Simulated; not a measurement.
## BaZrO3 (Pm-3m): band gap by G0W0 on HSE06

How far does one-shot GW move the HSE06 gap of BaZrO3 (Pm-3m)?

Method: HSE06, then G0W0 on it, plane waves, PAW, in the unnamed code.

### 1. Set-up

The structure is cubic, space group Pm-3m (No. 221). The conventional cell has a = 4.191 Å, b = 4.191 Å, c = 4.191 Å, α = 90.00°, β = 90.00°, γ = 90.00°. Ba has 12 O at 2.96 Å nearest. Nearest to Zr lie 6 O at 2.10 Å. Nearest to O lie 2 Zr at 2.10 Å and 4 Ba at 2.96 Å. Farther neighbours and most contacts between anions are not listed.

As a file:

```cif
data_structure
_symmetry_space_group_name_H-M 'Pm-3m'
_symmetry_Int_Tables_number 221
_cell_length_a 4.1913
_cell_length_b 4.1913
_cell_length_c 4.1913
_cell_angle_alpha 90.000
_cell_angle_beta 90.000
_cell_angle_gamma 90.000
_cell_volume 73.63
loop_
_atom_site_label
_atom_site_type_symbol
_atom_site_symmetry_multiplicity
_atom_site_Wyckoff_symbol
_atom_site_fract_x
_atom_site_fract_y
_atom_site_fract_z
_atom_site_occupancy
Ba1 Ba 1 a 0.00000 0.00000 0.00000 1
Zr1 Zr 1 b 0.50000 0.50000 0.50000 1
O1 O 3 c 0.00000 0.50000 0.50000 1
```

The cell and positions come from the Crystallography Open Database and are kept as given unless a step says otherwise. Spin-orbit coupling is left out unless a step names it. The default PAW set here is soft_2. Its files were made with PBE.

### 2. HSE06 levels on the mesh and at listed points

HSE06 mixes in a quarter of exact exchange at short range.

This step: DFT, HSE06, plane waves, PAW.

Input file input.yaml:

```yaml
crystal:
  lattice:
    - [4.19134, 0.0, 0.0]
    - [0.0, 4.19134, 0.0]
    - [0.0, 0.0, 4.19134]
  atoms:
    - { symbol: Ba, position: [0.0, 0.0, 0.0] }
    - { symbol: Zr, position: [0.5, 0.5, 0.5] }
    - { symbol: O, position: [0.0, 0.5, 0.5] }
    - { symbol: O, position: [0.5, 0.0, 0.5] }
    - { symbol: O, position: [0.5, 0.5, 0.0] }
kpoints:
  mp_grid: { grid: [4, 4, 4] }
  band_path:
    path: [[0.0, 0.0, 0.0], [0.0, 0.5, 0.0], [0.5, 0.5, 0.0], [0.5, 0.5, 0.5]]
    npoints: 1
hamiltonian:
  xc: hse06
scf:
  occupations: { method: fixed }
  n_extra_bands: 5
output:
  forces: true
  stress: true
  eigenvalues: true
```

The run is started by

```console
dft run input.yaml --threads 3 --pin off --max-ram 64512MiB --backend cuda --events-out ev --progress --plain --runs-dir out --devices 1 --max-vram 24GiB  # rebuilt from the run's record
```

Numbers of over 12 decimals in the logs are rounded to 6 here.

Log:

```text
Warning: output.stress: scf.convergence.dr2_threshold = 1e-7 eV (the SCF's general default) is looser than the 5e-10 eV advised for a printed stress (1e-10 eV for each atom of the cell: 5). What an SCF threshold leaves in a stress goes as its square root, and in the free energy as the threshold itself, and one threshold admits the most on a small cell: [figures from the program's tests cut] Set scf.convergence.dr2_threshold to 5e-10 eV or tighter. The threshold is an SCF's pass mark: one that does not reach it within its budget of iterations ends unconverged, or closes short of it on a stop that the run arms, and scf.convergence.dr2_threshold's page says what that costs each kind of run
Warning: output.stress: scf.exx.energy_threshold = 1e-6 eV is looser than the 5e-8 eV advised for a stress under a hybrid functional (1e-8 eV for each atom of the cell: 5). Every SCF of the exchange loop can meet its threshold on dr2 while the loop round them stops early: no threshold on dr2 bounds what that leaves in the stress. Set scf.exx.energy_threshold to 5e-8 eV or tighter. The threshold is the loop's pass mark: a loop that does not reach it within its budget of cycles ends unconverged, and scf.exx.energy_threshold's page has the law
scf.n_extra_bands = 5 over 20 filled bands (N_el = 40.0): the run solves 25 bands
GPUs: using 1 of 1 available (devices: 1).
Engine: dft, x86_64-unknown-linux-gnu
Pseudopotentials: kind: paw
Pseudopotential: Ba, paw, valence charge 10, recommended cutoff 420 eV (normal), Ba.paw
Pseudopotential: Zr, paw, valence charge 12, recommended cutoff 420 eV (normal), Zr.paw
Pseudopotential: O, paw, valence charge 6, recommended cutoff 420 eV (normal), O.paw
Functional definition: HSE06
  parameter a = 0.25
  parameter omega = 0.11/bohr
  exchange = pbe_x - a*pbe_x_sr(omega) + a*exact_x_sr(omega)
  correlation = pbe_c
davidson cushion auto → on  (no smearing: the cushion is to keep the highest requested band from converging to the state above it; pin scf.eigensolver.cushion to override)
device memory: the entry about to start is reckoned to put 0.6 GiB on a device that reports 70.2 GiB free (of which the cap on the GPU budget leaves the run 24.0 GiB)
GPU FFT provider: cuFFT
GPU libraries: cuBLAS 13.8.1, cuFFT 12.4.0, cuSOLVER 12.3.2
Crystal: 5 atoms, lattice volume = 73.631 Å³
Basis set: ecut = 420 eV, 1419 PW (Γ), exchange–correlation on 60×60×60 points (8 copies of the dense FFT grid, shifted against one another)
Bands: 25, of which v1, the nominal top of the filled ones, is band 20 counted from 1 (19 counted from 0)
Symmetry: 48 space group operations
Space group: Pm-3m (ITA 221), of the structure as read, at distance tolerance 4.2e-5 Å
k-points: 10 of 64
Non-local potential: Ba, projectors of the file, l = 0: 3, l = 1: 2, l = 2: 2, l = 3: 2
Non-local potential: Zr, projectors of the file, l = 0: 3, l = 1: 2, l = 2: 2, l = 3: 2
Non-local potential: O, projectors of the file, l = 0: 2, l = 1: 2, l = 2: 1
PAW form: soft (Blöchl's): semilocal exchange-correlation on the pseudo side does not see the compensation charge
PAW frozen core: Ba, regenerated for the run's functional, and the local potential with it (the file was generated under x = pbe(κ = 0.804, μ = 0.219515), c = pbe(β = 0.066725))
PAW frozen core: Zr, regenerated for the run's functional, and the local potential with it (the file was generated under x = pbe(κ = 0.804, μ = 0.219515), c = pbe(β = 0.066725))
PAW frozen core: O, regenerated for the run's functional, and the local potential with it (the file was generated under x = pbe(κ = 0.804, μ = 0.219515), c = pbe(β = 0.066725))
PAW one-centre angular grid: Ba, 194 points (default); XC on 64 Gauss nodes
PAW one-centre angular grid: Zr, 590 points (default); XC on 64 Gauss nodes
PAW one-centre angular grid: O, 110 points (default); XC on 96 Gauss nodes
Initial density: superposition of atomic densities (neutral atoms: chi_scale 0, normalization atom), corrected by the library's trained network
Initial wavefunctions: pseudopotential atomic-orbital guess
GPU buffer pool allocated for 27000 grid points (all kernels)
GPU transforms: local potential and band sums: pruned to the plane-wave sphere, on 30×30×30
Functional: x = pbe(κ = 0.804, μ = 0.219515), c = pbe(β = 0.066725), warm-up for x = pbe(κ = 0.804, μ = 0.219515) + 0.25 (exact − pbe) at short range (hse, ω = 0.207870 Å⁻¹), c = pbe(β = 0.066725); HSE06 as pw.x's `hse` composes it (authors' and Libxc's form: `xc: wpbeh`)
SCF iter   1: F=—  HF=-11844.659339 eV  |F-HF|=—  |Δ(HF+E_count)|=         —  Δρ=9.52e-4  dr2=3.33e-4  ethr=1.77e-3  ⟨swp⟩=2.0  Hψ=1851  notcnv=0
preconditioner: auto → none  [insulator: Δε(μ)=3.235 eV  Ē_g=16.187 eV  n_scr=18 (ndim 8)  ℏωp=26.7 eV  f_vac=0.000]
SCF iter   2: F=-11844.660616 eV  HF=-11844.660528 eV  |F-HF|=8.82e-5  |Δ(HF+E_count)|=   1.19e-3  Δρ=4.28e-4  dr2=6.25e-5  ethr=8.32e-7  ⟨swp⟩=8.5  Hψ=1181  notcnv=0  defer=12
SCF 1 stopped early in 2 iterations: F = -11844.660616 eV  dr2 = 6.25e-5
  greatest PAW one-centre occupation: 0.995 electrons in one spin orbital (limit 2), on the Zr atom at site 1 (counted from 0), in its partial waves of l = 0
device memory: the entry about to start is reckoned to put 1.2 GiB on a device that reports 70.3 GiB free (of which the cap on the GPU budget leaves the run 24.0 GiB)
GPU FFT provider: cuFFT
GPU libraries: cuBLAS 13.8.1, cuFFT 12.4.0, cuSOLVER 12.3.2
Initial density: handed on by an earlier stage of this run
Initial wavefunctions: those handed on with the density
GPU buffer pool allocated for 27000 grid points (all kernels)
GPU transforms: local potential and band sums: pruned to the plane-wave sphere, on 30×30×30
Functional: x = pbe(κ = 0.804, μ = 0.219515) + 0.25 (exact − pbe) at short range (hse, ω = 0.207870 Å⁻¹), c = pbe(β = 0.066725); HSE06 as pw.x's `hse` composes it (authors' and Libxc's form: `xc: wpbeh`)
Exchange kernel: α = 0.2500, screened, ω = 0.2079 Å⁻¹, Wigner–Seitz truncation, v(0) = 1038.5161 eV·Å³, q-mesh 4×4×4, nearest image of the exchange supercell L = 16.77 Å, pair-density grid 24×24×24, without the augmentation charges, whose exchange is taken in its separable form by FFT convolution over the k-point mesh (sized by the pseudopotential files, 30×30×30 at the most), smooth part of the exact exchange by density-matrix convolution in up to 2.51 GiB of GPU memory as planned if the GPU has room (build and FFT work areas not counted)
Frozen-core exchange: fock
SCF iter   1: F=—  HF=-11851.503159 eV  |F-HF|=—  |Δ(HF+E_count)|=         —  Δρ=1.07e-2  dr2=1.37e-1  ethr=1.56e-6  ⟨swp⟩=8.1  Hψ=1504  notcnv=0
preconditioner: auto → none  [insulator: Δε(μ)=5.011 eV  Ē_g=18.538 eV  n_scr=18 (ndim 8)  ℏωp=26.7 eV  f_vac=0.000]
SCF iter   2: F=—  HF=-11851.466972 eV  |F-HF|=—  |Δ(HF+E_count)|=   3.62e-2  Δρ=8.95e-3  dr2=4.29e-2  ethr=1.56e-6  ⟨swp⟩=7.2  Hψ=1357  notcnv=0
SCF iter   3: F=—  HF=-11851.458048 eV  |F-HF|=—  |Δ(HF+E_count)|=   8.92e-3  Δρ=2.20e-3  dr2=4.76e-3  ethr=1.56e-6  ⟨swp⟩=5.3  Hψ=1033  notcnv=0
SCF iter   4: F=—  HF=-11851.476830 eV  |F-HF|=—  |Δ(HF+E_count)|=   1.88e-2  Δρ=1.66e-3  dr2=2.71e-3  ethr=1.56e-6  ⟨swp⟩=4.8  Hψ=956  notcnv=0
SCF iter   5: F=—  HF=-11851.476007 eV  |F-HF|=—  |Δ(HF+E_count)|=   8.23e-4  Δρ=3.53e-4  dr2=8.47e-5  ethr=1.56e-6  ⟨swp⟩=4.0  Hψ=746  notcnv=0
SCF iter   6: F=-11851.476207 eV  HF=-11851.476215 eV  |F-HF|=7.23e-6  |Δ(HF+E_count)|=   2.07e-4  Δρ=1.35e-4  dr2=1.28e-5  ethr=1.65e-7  ⟨swp⟩=4.7  Hψ=836  notcnv=0
SCF 2 stopped early in 6 iterations: F = -11851.476207 eV  dr2 = 1.28e-5
  greatest PAW one-centre occupation: 0.993 electrons in one spin orbital (limit 2), on the Zr atom at site 1 (counted from 0), in its partial waves of l = 0
hybrid outer 1: dexx = +2.147e-2 eV, tail = 5.29e-5 eV
GPU FFT provider: cuFFT
GPU libraries: cuBLAS 13.8.1, cuFFT 12.4.0, cuSOLVER 12.3.2
GPU buffer pool allocated for 27000 grid points (all kernels)
GPU transforms: local potential and band sums: pruned to the plane-wave sphere, on 30×30×30
Exchange kernel: α = 0.2500, screened, ω = 0.2079 Å⁻¹, Wigner–Seitz truncation, v(0) = 1038.5161 eV·Å³, q-mesh 4×4×4, nearest image of the exchange supercell L = 16.77 Å, pair-density grid 24×24×24, without the augmentation charges, whose exchange is taken in its separable form by FFT convolution over the k-point mesh (sized by the pseudopotential files, 30×30×30 at the most), smooth part of the exact exchange by density-matrix convolution in up to 2.51 GiB of GPU memory as planned if the GPU has room (build and FFT work areas not counted)
Frozen-core exchange: fock
SCF iter   1: F=—  HF=-11851.475979 eV  |F-HF|=—  |Δ(HF+E_count)|=         —  Δρ=3.24e-5  dr2=3.42e-7  ethr=6.62e-7  ⟨swp⟩=3.2  Hψ=567  notcnv=0
preconditioner: auto → none  [insulator: Δε(μ)=4.713 eV  Ē_g=14.267 eV  n_scr=18 (ndim 8)  ℏωp=23.7 eV  f_vac=0.000]
SCF iter   2: F=—  HF=-11851.475982 eV  |F-HF|=—  |Δ(HF+E_count)|=   2.89e-6  Δρ=3.03e-5  dr2=5.65e-7  ethr=6.03e-10  ⟨swp⟩=7.6  Hψ=1222  notcnv=0
iter 3 solved again at ethr=4.02e-11 eV; its pass at ethr=6.03e-10 eV (dr2=1.61e-8 eV) is discarded
SCF iter   3: F=—  HF=-11851.475981 eV  |F-HF|=—  |Δ(HF+E_count)|=   1.42e-7  Δρ=9.88e-6  dr2=3.34e-8  ethr=4.02e-11  ⟨swp⟩=3.3  Hψ=1336  notcnv=0
SCF iter   4: F=-11851.475982 eV  HF=-11851.475982 eV  |F-HF|=3.67e-9  |Δ(HF+E_count)|=   1.03e-7  Δρ=2.46e-6  dr2=4.76e-9  ethr=3.95e-11  ⟨swp⟩=5.6  Hψ=903  notcnv=0
SCF 3 converged in 4 iterations: F = -11851.475982 eV  dr2 = 4.76e-9
  Residual-converged pass: ⟨swp⟩=3.1  Hψ=561  notcnv=0  max |occ|·‖R‖ = 2.4e-6 eV (tolerance 2.4e-6 eV)  dr2=4.84e-9  dr2_onsite=2.24e-10  max |Δocc| = 0.0e0
hybrid outer 2: dexx = +1.076e-6 eV, tail = 1.76e-8 eV, Δε = 2.88e-3 eV (about 6.80e-5 eV left of the loop's levels)
device memory: the entry about to start is reckoned to put 0.4 GiB on a device that reports 73.6 GiB free (of which the cap on the GPU budget leaves the run 24.0 GiB)
NSCF: frozen V_eff on 4 k-points
hybrid SCF converged: 2 outer / 10 inner (+2 warm-up), last move |dexx| = 1.08e-6 eV, tail = 1.76e-8 eV
Stability not checked: this state was not tested for a lower state beside it, because the functional holds exact exchange (a hybrid, or Hartree-Fock), whose exchange loop this test does not read (fock_operator; see scf.lower_state_search)
Free energy (F): -11851.475982 eV
Frozen-core exchange: fock
Harris-Foulkes:  -11851.475982 eV  (|F-HF|=3.67e-9)
Internal energy: -11851.475982 eV  (E = F + TS)
E sigma→0 (E₀):  -11851.475982 eV
Fermi energy:    8.803349 eV
--- Per-component energies (eV) ---
  E_band       = -163.676013
  E_kinetic    = 1036.025447
  E_local      = -1935.681984  (includes V_loc(G=0)·N_el)
  E_nonlocal   = 270.682667
  E_hartree    = 687.247159
  E_xc         = -446.470837
  E_vxc        = -490.890116  (∫ρ·V_xc dr)
  E_exx        = -109.280830  (= α·E_x^exact, valence–valence)
  E_paw        = -8659.605607  (= ΣΔE_a)
  E_vpaw       = -199.753431  (= ΣTr[D̂ρ^β])
  E_aug_tail   = 0.007302  (compensation charges beyond the density's cutoff)
  E_ewald      = -2693.776990
  E_core_change = -0.622306  (= ΣΔE_core)
  E_smearing   = -0.000000  (= −TS)
  E_closure    = -0.000002  (closes the sum)
  Σ components = -11851.475982   (vs F -11851.475982, Δ=0.00e0)
--- Forces (eV/Å), atoms counted from 1 ---
  atom   1  Ba    -0.00000000     0.00000000     0.00000000
  atom   2  Zr     0.00000000     0.00000000     0.00000000
  atom   3  O      0.00000000    -0.00000000     0.00000000
  atom   4  O      0.00000000    -0.00000000     0.00000000
  atom   5  O      0.00000000     0.00000000     0.00000000
  max |Σ_I F_I| component: 3.87e-27 eV/Å
--- Stress (GPa, compression-positive) ---
        0.107249       0.000000       0.000000
        0.000000       0.107249       0.000000
       -0.000000       0.000000       0.107249
  P = ⅓ Tr σ = 0.1072 GPa (1.072 kbar)
--- Band table (eV; the first three rows and the last of 10) ---
  k-point 0: bands = [... 16 lower, 7.7203, 8.5341, 8.5341, 8.5341, 13.5158, 13.5158, 13.5158, 15.0244, ... 1 higher]
  k-point 1: bands = [... 16 lower, 7.3807, 7.4640, 8.3638, 8.3638, 13.7059, 14.7691, 14.7691, 15.9055, ... 1 higher]
  k-point 2: bands = [... 16 lower, 6.9908, 7.0829, 8.2584, 8.2584, 13.9322, 16.2139, 16.2139, 16.9011, ... 1 higher]
  k-point 9: bands = [... 16 lower, 6.1564, 8.8033, 8.8033, 8.8033, 16.4121, 16.4121, 16.4121, 17.6539, ... 1 higher]
```

The job ended after 19 s (1 × NVIDIA H100 80GB HBM3 (shared by 3 runs) with 3 threads of AMD EPYC 7R13 (Zen 3), shared host; peak memory 2 GiB).

This step gave:

```yaml
gap: 4.712 eV
valence_top_at: R
conduction_bottom_at: Γ
least_direct_gap: 4.982 eV
exact_exchange_fraction: 0.25
```

Over mesh and listed points the gap is 4.712 eV, from k = (0.500, 0.500, 0.500) to k = Γ. The least direct gap found is 4.982 eV, at k = Γ. The program's warnings for this run: stress exchange threshold loose; stress scf threshold loose.

[end of part 1 of 2]

[Paths, hosts, dates, memory and timing lines, banners, echoed tables and standing remarks are left out of the program output.]

[Logs are printed without paths, hosts, clocks, repeated set-up lines and the standing remarks that a program may print on its own settings, such as how far it seeks lower states.]

[Runs of the session that timed out or met a known fault of the program may be left out.]

[Cells called generated may have been cut or substituted from an entry of the Crystallography Open Database or the Materials Project.]

[Hosts, paths, dates, database ids (printed as entryN), source tags and the programs' standing remarks are cut or masked in the printed files.]

[Where an RPA ε∞ is given, it is that of the G0W0 mesh and is not shown converged in it. Names of k-points follow the symmetry that the program found, which can be lower than the space group named. Band edges on a path are those of the sampled points; other points can move an edge, and change direct to indirect where valleys lie close.]

[Hybrid gaps are those of their k-mesh and are not shown converged in it.]
